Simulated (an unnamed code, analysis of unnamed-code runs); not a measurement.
**The vacancy V_S in MgS (Fm-3m) at charge +1**

One charge state (+1) of a vacancy in MgS (Fm-3m), run in a cell of 54 host atoms with 1 S taken out.

Calculated with the unnamed code; plane-wave PAW DFT, PBEsol; relaxation and single points of a defect supercell at fixed charge in a uniform background.

## 1. Set-up

The cell holds 53 atoms: 27 Mg and 26 S. Its edges and angles: a = 10.992 Å, b = 10.992 Å, c = 10.992 Å, α = 60.0°, β = 60.0°, γ = 60.0°. It derives from MgS (space group Fm-3m). Nearest the centre at fractional (0.500, 0.500, 0.500): Mg46 at 2.59 Å, Mg50 at 2.59 Å, Mg34 at 2.59 Å, Mg28 at 2.59 Å, Mg44 at 2.59 Å, Mg32 at 2.59 Å, S26 at 3.66 Å, S24 at 3.66 Å. The cell carries charge +1.

Structure file:

```xyz
53
Lattice="0.0000 7.7729 7.7729 7.7729 0.0000 7.7729 7.7729 7.7729 0.0000" Properties=species:S:1:pos:R:3 pbc="T T T"
Mg    0.0000    0.0000    0.0000
S     2.5910    2.5910    2.5910
Mg    2.5910    2.5910    0.0000
S     5.1819    5.1819    2.5910
Mg    5.1819    5.1819    0.0000
S     7.7729    7.7729    2.5910
Mg    2.5910    0.0000    2.5910
S     5.1819    2.5910    5.1819
Mg    5.1819    2.5910    2.5910
S     7.7729    5.1819    5.1819
Mg    7.7729    5.1819    2.5910
S    10.3638    7.7729    5.1819
Mg    5.1819    0.0000    5.1819
S     7.7729    2.5910    7.7729
Mg    7.7729    2.5910    5.1819
S    10.3638    5.1819    7.7729
Mg   10.3638    5.1819    5.1819
S    12.9548    7.7729    7.7729
Mg    0.0000    2.5910    2.5910
S     2.5910    5.1819    5.1819
Mg    2.5910    5.1819    2.5910
S     5.1819    7.7729    5.1819
Mg    5.1819    7.7729    2.5910
S     7.7729   10.3638    5.1819
Mg    2.5910    2.5910    5.1819
S     5.1819    5.1819    7.7729
Mg    5.1819    5.1819    5.1819
Mg    7.7729    7.7729    5.1819
S    10.3638   10.3638    7.7729
Mg    5.1819    2.5910    7.7729
S     7.7729    5.1819   10.3638
Mg    7.7729    5.1819    7.7729
S    10.3638    7.7729   10.3638
Mg   10.3638    7.7729    7.7729
S    12.9548   10.3638   10.3638
Mg    0.0000    5.1819    5.1819
S     2.5910    7.7729    7.7729
Mg    2.5910    7.7729    5.1819
S     5.1819   10.3638    7.7729
Mg    5.1819   10.3638    5.1819
S     7.7729   12.9548    7.7729
Mg    2.5910    5.1819    7.7729
S     5.1819    7.7729   10.3638
Mg    5.1819    7.7729    7.7729
S     7.7729   10.3638   10.3638
Mg    7.7729   10.3638    7.7729
S    10.3638   12.9548   10.3638
Mg    5.1819    5.1819   10.3638
S     7.7729    7.7729   12.9548
Mg    7.7729    7.7729   10.3638
S    10.3638   10.3638   12.9548
Mg   10.3638   10.3638   10.3638
S    12.9548   12.9548   12.9548
```

Known beforehand: the electronic dielectric constant, 5.53, and the static one, 14.81, from a response run on this crystal (DFPT, PBEsol) at that run's own cell.

The cell's shortest repeat is 11.0 Å.

The run is spin-polarised, with the moment locked to 1 μB.

## 2. Geometry, PBEsol

Random displacements of about 0.05 Å break the site symmetry at the start, so that the relaxation can reach a distorted minimum if there is one. Forces are taken at the zone centre alone. The cell holds 1 electron fewer than the neutral one, with a uniform background that keeps it neutral on the whole. The electron count is odd, so at least one spin is unpaired; this run locks the moment at 1 μB.

Contents of qp1_M1.relax_smeared/input.yaml:

```yaml
crystal:
  lattice:
    - [0.0, 2.59095128, 2.59095128]
    - [2.59095128, 0.0, 2.59095128]
    - [2.59095128, 2.59095128, 0.0]
  atoms:
    - { symbol: Mg, position: [0.0, 0.0, 0.0] }
    - { symbol: S, position: [0.5, 0.5, 0.5] }
  supercell: [3, 3, 3]
  defects: [{ vacancy: 27 }]
total_charge: 1
basis:
  ecutwfc: 420
  xc_grid: 2
hamiltonian:
  xc: pbesol
kpoints:
  mp_grid: { grid: [1, 1, 1] }
magnetization:
  spin_polarized: true
  initial_magnetization: 1
  spin_locking: { lock_magnetization: hard }
scf:
  occupations: { method: fermi_dirac, width: 0.01 }
  max_iter: 100
output:
  forces: true
  charged_corrections: { epsilon: 5.53, static_epsilon: 14.81 }
relax:
  f_tol: 0.01
  max_steps: 80
  random_displacement: { amplitude: 0.05, seed: 7 }
checkpoint:
  write: "../qp1_M1.relax_smeared.run"
  compress: false
  write_wavefunctions: true
  write_every: 100000
```

The run is started by

```sh
$ dft run input.yaml --threads 4 --pin off --max-ram 7536MiB --backend cpu --events-out ev --progress --plain --runs-dir out
```

Numbers of over 12 decimals in the logs are rounded to 6 here.

Output:

```text
[... repeated set-up lines and file paths are left out, and long positions are rounded to six places ...]
Engine: dft, x86_64-unknown-linux-gnu
Pseudopotentials: kind: paw
Pseudopotential: Mg, paw, valence charge 10, recommended cutoff 420 eV (normal), Mg.paw
Pseudopotential: S, paw, valence charge 6, recommended cutoff 420 eV (normal), S.paw
Functional definition: PBEsol
  exchange = pbesol_x
  correlation = pbesol_c
Crystal: 53 atoms, lattice volume = 939.229 Å³
Basis set: ecut = 420 eV, 18197 PW (Γ), exchange–correlation on 150×150×150 points (8 copies of the dense FFT grid, shifted against one another)
Bands: 266, of which v1, the nominal top of the filled ones, is band 213 counted from 1 (212 counted from 0)
Symmetry: 1 space group operations
k-points: 1
Non-local potential: Mg, projectors of the file, l = 0: 3, l = 1: 2, l = 2: 1
Non-local potential: S, projectors of the file, l = 0: 2, l = 1: 2, l = 2: 2
PAW form: soft (Blöchl's): semilocal exchange-correlation on the pseudo side does not see the compensation charge
PAW frozen core: Mg, regenerated for the run's functional, and the local potential with it (the file was generated under x = pbe(κ = 0.804, μ = 0.219515), c = pbe(β = 0.066725))
PAW frozen core: S, regenerated for the run's functional, and the local potential with it (the file was generated under x = pbe(κ = 0.804, μ = 0.219515), c = pbe(β = 0.066725))
PAW one-centre angular grid: Mg, 110 points (default); XC on 64 Gauss nodes
PAW one-centre angular grid: S, 110 points (default); XC on 64 Gauss nodes
Initial density: superposition of atomic densities (chi_scale 0.1, normalization cell, long waves kept (reshape's long-wave potential 0.16 eV rms))
Starting moments: Σ|m| = 1 μB on 53 of 53 sites
Initial wavefunctions: pseudopotential atomic-orbital guess
Functional: x = pbesol(κ = 0.804, μ = 0.123457), c = pbesol(β = 0.046)
iter 1 solved again at ethr=2.28e-3 eV; its pass at ethr=3.10e-3 eV (dr2=9.68e0 eV) is discarded
SCF iter   1: F=—  HF=-74711.709950 eV  |F-HF|=—  |Δ(HF+E_count)|=         —  Δρ=2.06e-2 (↑1.80e-2 ↓2.06e-2)  dr2=9.65e0  dr2_m=4.52e-2  M=1.000 μB ∫|m|=1.018 μB  β_m=0.30  ethr=2.28e-3  ⟨swp⟩=15.0  Hψ=5064  notcnv=0
preconditioner: auto → Resta (q_TF=auto, 2.391 Å⁻¹)  ε∞=4.1  [insulator: Δε(μ)=1.026 eV  Ē_g=9.894 eV  σ=0.010 eV  W_gap=1.00  n_scr=180 (ndim 8)  ℏωp=17.5 eV  f_vac=0.000  D(μ)=0.00/eV (n_scr^D=0)  ε∞_Penn≈4.1]
spin=Collinear: Resta preconditioning applied to the charge; magnetization (m = ρ↑ − ρ↓) channel mixes plain (no charge-response kernel on spin).
SCF iter   2: F=—  HF=-74710.618744 eV  |F-HF|=—  |Δ(HF+E_count)|=    1.09e0  Δρ=1.45e-2 (↑1.26e-2 ↓1.45e-2)  dr2=4.83e0  dr2_m=2.45e-2  M=1.000 μB ∫|m|=1.024 μB  β_m=0.63  ethr=2.27e-3  ⟨swp⟩=2.0  Hψ=627  notcnv=0  defer=48
SCF iter   3: F=—  HF=-74710.401798 eV  |F-HF|=—  |Δ(HF+E_count)|=   2.17e-1  Δρ=1.87e-3 (↑1.78e-3 ↓1.87e-3)  dr2=1.04e-1  dr2_m=3.76e-4  M=1.000 μB ∫|m|=1.064 μB  β_m=0.75  ethr=1.14e-3  ⟨swp⟩=3.5  Hψ=859  notcnv=0  defer=86
SCF iter   4: F=—  HF=-74710.447335 eV  |F-HF|=—  |Δ(HF+E_count)|=   4.55e-2  Δρ=3.36e-4 (↑3.16e-4 ↓3.36e-4)  dr2=2.53e-3  dr2_m=1.83e-5  M=1.000 μB ∫|m|=1.069 μB  β_m=0.88  ethr=2.45e-5  ⟨swp⟩=2.5  Hψ=698  notcnv=0  defer=95
SCF iter   5: F=—  HF=-74710.448785 eV  |F-HF|=—  |Δ(HF+E_count)|=   1.45e-3  Δρ=5.62e-5 (↑5.41e-5 ↓5.62e-5)  dr2=1.51e-4  dr2_m=1.41e-7  M=1.000 μB ∫|m|=1.069 μB  β_m=0.90  ethr=5.96e-7  ⟨swp⟩=2.0  Hψ=658  notcnv=0  defer=95
SCF iter   6: F=—  HF=-74710.448698 eV  |F-HF|=—  |Δ(HF+E_count)|=   8.65e-5  Δρ=1.56e-5 (↑1.51e-5 ↓1.56e-5)  dr2=1.10e-5  dr2_m=8.81e-9  M=1.000 μB ∫|m|=1.069 μB  β_m=0.94  ethr=3.55e-8  ⟨swp⟩=3.0  Hψ=1002  notcnv=0  defer=95
SCF iter   7: F=-74710.448701 eV  HF=-74710.448701 eV  |F-HF|=9.27e-8  |Δ(HF+E_count)|=   2.37e-6  Δρ=3.60e-6 (↑3.23e-6 ↓3.60e-6)  dr2=7.53e-7  dr2_m=1.82e-9  M=1.000 μB ∫|m|=1.069 μB  ethr=5.88e-10  ⟨swp⟩=3.5  Hψ=1391  notcnv=0
SCF 1 converged in 7 iterations: F = -74710.448701 eV  dr2 = 7.53e-7
  greatest PAW one-centre occupation: 1.000 electrons in one spin orbital (limit 2), on the Mg atom at site 2 (counted from 0), in its partial waves of l = 0
relax step   1: F+E_penalty+E_count = -74710.44870050 eV  Δ(F+E_penalty+E_count) = +0.000e0 eV  max|allowed force component| = 8.304e-1 eV/Å  Δτ_max = 0.0000 Å  (7 SCF iters, dr2 threshold 2.50e-6 eV, accepted)
[... the SCF cycles and remarks between the steps are left out from here to the last step ...]
relax step   2: F+E_penalty+E_count = -74711.00264059 eV  Δ(F+E_penalty+E_count) = -5.539e-1 eV  max|allowed force component| = 3.015e-1 eV/Å  Δτ_max = 0.1949 Å  (5 SCF iters, dr2 threshold 4.31e-5 eV, accepted)
relax step   3: F+E_penalty+E_count = -74711.13709868 eV  Δ(F+E_penalty+E_count) = -1.345e-1 eV  max|allowed force component| = 7.193e-3 eV/Å  Δτ_max = 0.0575 Å  (6 SCF iters, dr2 threshold 5.68e-6 eV, accepted)
iter 1 solved again at ethr=7.92e-11 eV; its pass at ethr=3.10e-3 eV (dr2=3.37e-7 eV) is discarded
SCF iter   1: F=—  HF=-74711.137099 eV  |F-HF|=—  |Δ(HF+E_count)|=         —  Δρ=2.17e-6 (↑2.02e-6 ↓2.17e-6)  dr2=3.37e-7  dr2_m=7.75e-10  M=1.000 μB ∫|m|=1.076 μB  β_m=0.30  ethr=7.92e-11  ⟨swp⟩=1.0  Hψ=1476  notcnv=0  defer=92
SCF iter   2: F=—  HF=-74711.137099 eV  |F-HF|=—  |Δ(HF+E_count)|=   3.08e-8  Δρ=1.63e-6 (↑1.50e-6 ↓1.63e-6)  dr2=1.94e-7  dr2_m=5.06e-10  M=1.000 μB ∫|m|=1.076 μB  β_m=0.65  ethr=7.92e-11  ⟨swp⟩=1.5  Hψ=441  notcnv=0  defer=92
SCF iter   3: F=-74711.137099 eV  HF=-74711.137099 eV  |F-HF|=5.98e-9  |Δ(HF+E_count)|=   3.77e-8  Δρ=3.32e-7 (↑2.98e-7 ↓3.32e-7)  dr2=1.15e-8  dr2_m=2.89e-11  M=1.000 μB ∫|m|=1.076 μB  ethr=2.35e-11  ⟨swp⟩=2.0  Hψ=1431  notcnv=0
SCF 4 converged in 3 iterations: F = -74711.137099 eV  dr2 = 1.15e-8
relax step   4: F+E_penalty+E_count = -74711.13709877 eV  Δ(F+E_penalty+E_count) = -9.360e-8 eV  max|allowed force component| = 7.226e-3 eV/Å  Δτ_max = 0.0000 Å  (3 SCF iters, accepted)
NSCF: frozen V_eff on 1 k-points
the band table was solved once a step of the walk had ended and its energy, with any forces and stress, was formed, with the checks that follow a solve (2161 applications of the Hamiltonian). They found nothing against the state; [...]
SCF converged after 3 iterations
Magnetization: 1.0000 μB (213.0000 up, 212.0000 down)
Absolute magnetization: 1.0762 μB (∫|ρ↑−ρ↓|, with the PAW one-centre terms)
Spin contamination: 0.0033 ħ² per cell (⟨S²⟩ above its minimum at these occupations)
Per-site moments (μB) at R_I (Å): [(-2.485129934040234e-5, 1.058522), (0.000531102, 1.067126), (0.00309478, 1.066935), [... 50 left out ...]
Free energy (F): -74711.137099 eV
Harris-Foulkes:  -74711.137099 eV  (|F-HF|=5.98e-9)
Internal energy: -74711.137099 eV  (E = F + TS)
E sigma→0 (E₀):  -74711.137099 eV
Fermi energy:    7.783012 (↑ 8.701336, ↓ 7.281555) eV
--- Per-component energies (eV) ---
  E_band       = -8958.179571
  E_kinetic    = 4902.436270
  E_local      = -45376.277731  (includes V_loc(G=0)·N_el)
  E_nonlocal   = 3321.231988
  E_hartree    = 16194.651234
  E_xc         = -3311.112628
  E_vxc        = -3325.913605  (∫ρ·V_xc dr)
  E_paw        = -22791.056506  (= ΣΔE_a)
  E_vpaw       = -868.956092  (= ΣTr[D̂ρ^β])
  E_aug_tail   = -0.000056  (compensation charges beyond the density's cutoff)
  E_ewald      = -27654.209633
  E_core_change = 3.199963  (= ΣΔE_core)
  E_smearing   = -0.000000  (= −TS)
  E_closure    = 0.000000  (closes the sum)
  E_deformation_potential = 13.416468  (in the stress; not in F)
  Σ components = -74711.137099   (vs F -74711.137099, Δ=0.00e0)
--- Forces (eV/Å), atoms counted from 1 ---
  atom   1  Mg     0.00091118     0.00063566     0.00126579
  atom   2  S      0.00046427    -0.00093723     0.00131185
  [... 25 atoms left out ...]
  atom  28  Mg    -0.00078910    -0.00141374    -0.00722616
  [... 2 atoms left out ...]
  atom  31  S     -0.00044293    -0.00302344     0.00002785
  atom  32  Mg    -0.00251606    -0.00611500    -0.00010899
  [... 1 atom left out ...]
  atom  34  Mg     0.00691178    -0.00105283    -0.00057152
  [... 4 atoms left out ...]
  atom  39  S     -0.00341629    -0.00177193     0.00240884
  [... 3 atoms left out ...]
  atom  43  S     -0.00063483    -0.00040695     0.00412292
  atom  44  Mg    -0.00597856     0.00021121    -0.00186109
  atom  45  S      0.00169176     0.00203011     0.00506796
  atom  46  Mg    -0.00034612     0.00531783    -0.00344757
  [... 3 atoms left out ...]
  atom  50  Mg     0.00018211     0.00054600     0.00486563
  [... 3 atoms left out ...]
  max |Σ_I F_I| component: 1.55e-5 eV/Å
--- Charged-cell corrections in eV (Makov–Payne, q = +1.000 e, ε = 14.810) ---
  F (periodic)     = -74711.137099  (uncorrected; the corrections below are reported, never added to it)
  E_corr1          = +0.143378  (monopole, q²α_M/2εL)
  F Makov-Payne    = -74710.993721  (F + E_corr1; no measured alignment; for a localised charge, not one spread in a band: unchecked)
  no potential alignment in this run, which stands beside a crystal: run the host's input off dft write-host-input, and read the two finished runs by dft place-levels (neither reads a slab, a wire or a sheet, whose cell leaves a vacuum)
--- Band table (eV) ---
  k-point 0 ↑: bands = ["-68.1414", "-68.1406", "-68.1402", "-68.1400", [... 258 left out ...] "13.6556", "13.7828", "13.7839", "13.9300"]
  k-point 0 ↓: bands = ["-68.1347", "-68.1338", "-68.1334", "-68.1332", [... 258 left out ...] "13.6734", "13.8239", "13.8251", "13.9331"]
--- Relaxed structure (4 steps of the walk, 4 accepted, 0 SCFs on fresh bases) ---
  F+E_penalty+E_count = -74711.13709877 eV   max|allowed force component| = 7.226e-3 eV/Å
  atoms:
    - { symbol: Mg, position: [-0.000789, 0.000513, 2.464149547215332e-5] }
    - { symbol: S, position: [0.165666, 0.166903, 0.166685] }
    [... 25 atoms left out ...]
    - { symbol: Mg, position: [0.325374, 0.326671, 0.673913] }
    [... 2 atoms left out ...]
    - { symbol: S, position: [0.499242, 0.830283, 0.170342] }
    - { symbol: Mg, position: [0.325308, 0.674398, 0.326224] }
    [... 1 atom left out ...]
    - { symbol: Mg, position: [0.325364, 0.674332, 0.673920] }
    [... 4 atoms left out ...]
    - { symbol: S, position: [0.828993, 0.170575, 0.500246] }
    [... 3 atoms left out ...]
    - { symbol: S, position: [0.828915, 0.500384, 0.170427] }
    - { symbol: Mg, position: [0.673091, 0.326641, 0.326215] }
    - { symbol: S, position: [0.828872, 0.500456, 0.500101] }
    - { symbol: Mg, position: [0.673066, 0.326669, 0.673917] }
    [... 3 atoms left out ...]
    - { symbol: Mg, position: [0.673099, 0.674394, 0.326162] }
    [... 3 atoms left out ...]
```

Wall time 17 s (4 threads of Intel Xeon 6975P-C (Granite Rapids), shared host); peak memory 1.8 GiB.

Relaxation path:

```
step  energy less that of the first step (eV)  largest force component (eV/Å)
   1                                   0.0000                          0.8304
   2                                  -0.5539                          0.3015
   3                                  -0.6884                          0.0072
   4                                  -0.6884                          0.0072
```

The atoms that moved most (Å, from the sites as typed, ahead of the random displacement, the mean shift of all atoms taken out):

```
atom      dx      dy      dz  length
Mg50   0.000   0.000   0.112   0.112
Mg32   0.000  -0.112   0.000   0.112
Mg44  -0.112   0.000   0.000   0.112
Mg46   0.000   0.112   0.000   0.112
Mg34   0.111   0.000   0.000   0.111
Mg28   0.000   0.000  -0.111   0.111
 S16  -0.029   0.029   0.000   0.041
 S29  -0.028  -0.029  -0.001   0.041
```

The largest force component ends at 0.0072 eV/Å, within the tolerance of 0.01 eV/Å. The energy fell by 0.69 eV, counted from the randomly displaced start.

The atoms nearest to the centre after the run:

```
atom  distance (Å)
Mg46         2.697
Mg44         2.698
Mg50         2.701
Mg28         2.705
Mg34         2.707
Mg32         2.709
 S45         3.618
 S39         3.619
 S43         3.619
 S29         3.623
 S22         3.623
 S24         3.623
 S26         3.626
 S33         3.627
 S31         3.627
 S16         3.630
```

(Part 1 of 2 ends here.)

[Logs are printed without paths, hosts, clocks, repeated set-up lines and the standing remarks that a program may print on its own settings, such as how far it seeks lower states.]

[Hosts, paths, dates, database ids (printed as entryN), source tags and the programs' standing remarks are cut or masked in the printed files.]

[A defect's name tells the site on which it was built; relaxed atoms can leave that site.]

[For some hosts the program warned that the k-mesh of the response run may be too coarse for force constants and the static dielectric constant; such warnings are not shown here.]
